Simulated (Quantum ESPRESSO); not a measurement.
Entries from a set of simulations; values are calculated unless marked as measured.

### Bands by layer and vacuum level of the (100) face of wurtzite CdS (20-atom slab)

The cell holds 20 atoms: 10 Cd and 10 S. Cell: a = 4.150 Å, b = 6.737 Å, c = 28.574 Å, α = 90.0°, β = 90.0°, γ = 90.0°. It derives from CdS. How the cell was made: stoichiometric; both faces alike; atoms in the cell: 20. Regions: L1, 2 atoms (1 Cd and 1 S); L2, 2 atoms (1 Cd and 1 S); L3, 2 atoms (1 S and 1 Cd); mid, 4 atoms (2 Cd and 2 S); rest, 10 atoms (5 Cd and 5 S). Vacuum lies along c.

| Item | Value |
| --- | --- |
| method | DFT, PBEsol, plane waves, ultrasoft GBRV pseudopotentials, scalar-relativistic |
| program | Quantum ESPRESSO 7.5 |
| settings of one run | cutoff 544.2 eV, 6×4×1 k-mesh, fd occupations, smearing width 0.02 eV, gbrv-pbesol-1.5, 117 bands, photon energies (21.2, 60, 1486.7, 5414.7) eV, gaussian fwhm 0.45 eV, lorentzian fwhm at zero 0.2 eV, lorentzian slope 0.03 eV per eV, sample temperature 300 K, light unpolarised, analyser angle 45 deg from the beam (unpolarised) or the polarisation (linear), emission gaussian fwhm 0.2 eV, emission angle 45 deg from the normal, DOS method Gaussian |
| notes | Spin–orbit coupling is left out, which matters for the heavy atoms here. The affinity uses the Kohn–Sham gap, which is too small, so the true affinity is lower and the true ionisation potential usually higher. |
| ionisation potential | 5.94 eV |
| electron affinity (Kohn–Sham) | 4.70 eV |
| Cd 4d centre of the filled part above −10 eV, from the plotted curve, middle | -7.22 eV |
| Cd 4d centre of the filled part above −10 eV, from the plotted curve, layer 3 | -7.28 eV |
| Cd 4d centre of the filled part above −10 eV, from the plotted curve, layer 1 | -7.43 eV |

The valence top of the (100) face of wurtzite CdS (20-atom slab) lies 5.94 eV below the vacuum and the lowest empty level 4.70 eV. Only the strongest levels a point were stored, too few to count surface states.

Wall times in the study that this comes from, which may hold more runs than are used here (PBEsol, CdS, 20 atoms, cutoff 544.2 eV), on shared hosts:

| program | run | k-mesh | hardware | wall time |
| --- | --- | --- | --- | --- |
| Quantum ESPRESSO's pw.x | SCF | 6×4×1 | 8 MPI ranks of AMD EPYC 9B45 (Zen 5) | 1.8 min |
| Quantum ESPRESSO's pp.x and average.x | post-processing | 6×4×1 | 1 thread of AMD EPYC 9B45 (Zen 5) | 3.6 s |
| Quantum ESPRESSO's projwfc.x | projections | 6×4×1 | 8 MPI ranks of AMD EPYC 9B45 (Zen 5) | 2.6 s |
| Quantum ESPRESSO's pw.x | bands at fixed density | – | 8 MPI ranks of AMD EPYC 9B45 (Zen 5) | 5.6 min |

Each time is that of one step. Some steps read the files of earlier runs, which need not all be listed here.

[Hosts, paths, dates, database ids (printed as entryN), source tags and the programs' standing remarks are cut or masked in the printed files.]

[Maps of the electrostatic potential energy from the unnamed code leave out the sawtooth potential of an applied field or a dipole correction, so their vacuum need not be flat; work functions include it.]
